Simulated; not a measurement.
## Mg (P6_3/mmc, 2 atoms in the cell): in-plane stress against strain, fitted and tested on a withheld row

System: Mg (P6_3/mmc, 2 atoms in the cell), 2 Mg in the cell. From the study “Mg (P6_3/mmc, 2 atoms in the cell): modes against biaxial strain in the (0001) plane, that of a and b”.

Method: DFT LDA, scalar-relativistic, plane waves, PAW; PAW set soft_1. Settings shared by all rows: cutoff 420 eV, 15×15×8 k-mesh. The PAW files were made for PBE; the program adapts parts of them to the functional of the run, but their partial waves stay those of PBE, an approximation that was not tested in this session. Only the zone centre was solved, so an instability at another wavevector cannot show here.

Stress is positive in compression; energies are extrapolated to zero smearing, and E0 is that at rest; the edges not held and the atoms are relaxed in each cell; all runs use 15×15×8 k points and Methfessel-Paxton smearing of 0.2 eV.

Results; the value marked ? is withheld:

```tsv
strain (%)	in-plane stress (GPa)
-4	3.778
-3	2.743
-2	?
-1	0.883
0	-0.001
1	-0.831
2	-1.641
3	-2.380
4	-2.996
```

Choose a law, fit it, and give the withheld in-plane stress (strain = -2 %).

**Law.** Hooke's law makes the stress proportional to the strain at first, and higher-order elasticity bends the line, so a cubic is fitted; stress is positive in compression. In symbols, σ = c0 + c1 x + c2 x² + c3 x³, x in %, with in-plane stress in GPa.

**Fit.** Least squares on 8 rows gives c0 = -0.009332, c1 = -0.86375, c2 = 0.024083 and c3 = 0.0010624.

```tsv
strain (%)	computed	fit	computed − fit
-4	3.778	3.7630	0.0150
-3	2.743	2.7700	-0.0270
-1	0.883	0.8774	0.0056
0	-0.001	-0.0093	0.0083
1	-0.831	-0.8479	0.0169
2	-1.641	-1.6320	-0.0090
3	-2.380	-2.3552	-0.0248
4	-2.996	-3.0110	0.0150
```

The slope at zero strain gives a biaxial modulus of −100 c1 = 86.4 GPa in the (0001) plane, that of a and b.

**Prediction.** At strain = -2 % the law predicts 1.8060 GPa. The computed value is 1.797 GPa, 0.0090 below the prediction (0.5 % of it). The row lies between fitted rows, so this is an interpolation. The miss is smaller than the rms residual of the fit, 0.0168.

Measured cost of this study's runs, whether or not they are used above (LDA, Mg, 2 atoms, k-mesh 15×15×8, cutoff 420 eV), all on 4 threads of Intel Xeon at 2.50GHz (Skylake/Cascade Lake), shared host:

| run | runs | wall time |
| --- | --- | --- |
| cell relaxation | 10 | 8 to 11 s each |
| DFPT phonons | 9 | 22 to 24 s each |

[Logs are printed without paths, hosts, clocks, repeated set-up lines and the standing remarks that a program may print on its own settings, such as how far it seeks lower states.]

[Hosts, paths, dates, database ids (printed as entryN), source tags and the programs' standing remarks are cut or masked in the printed files.]
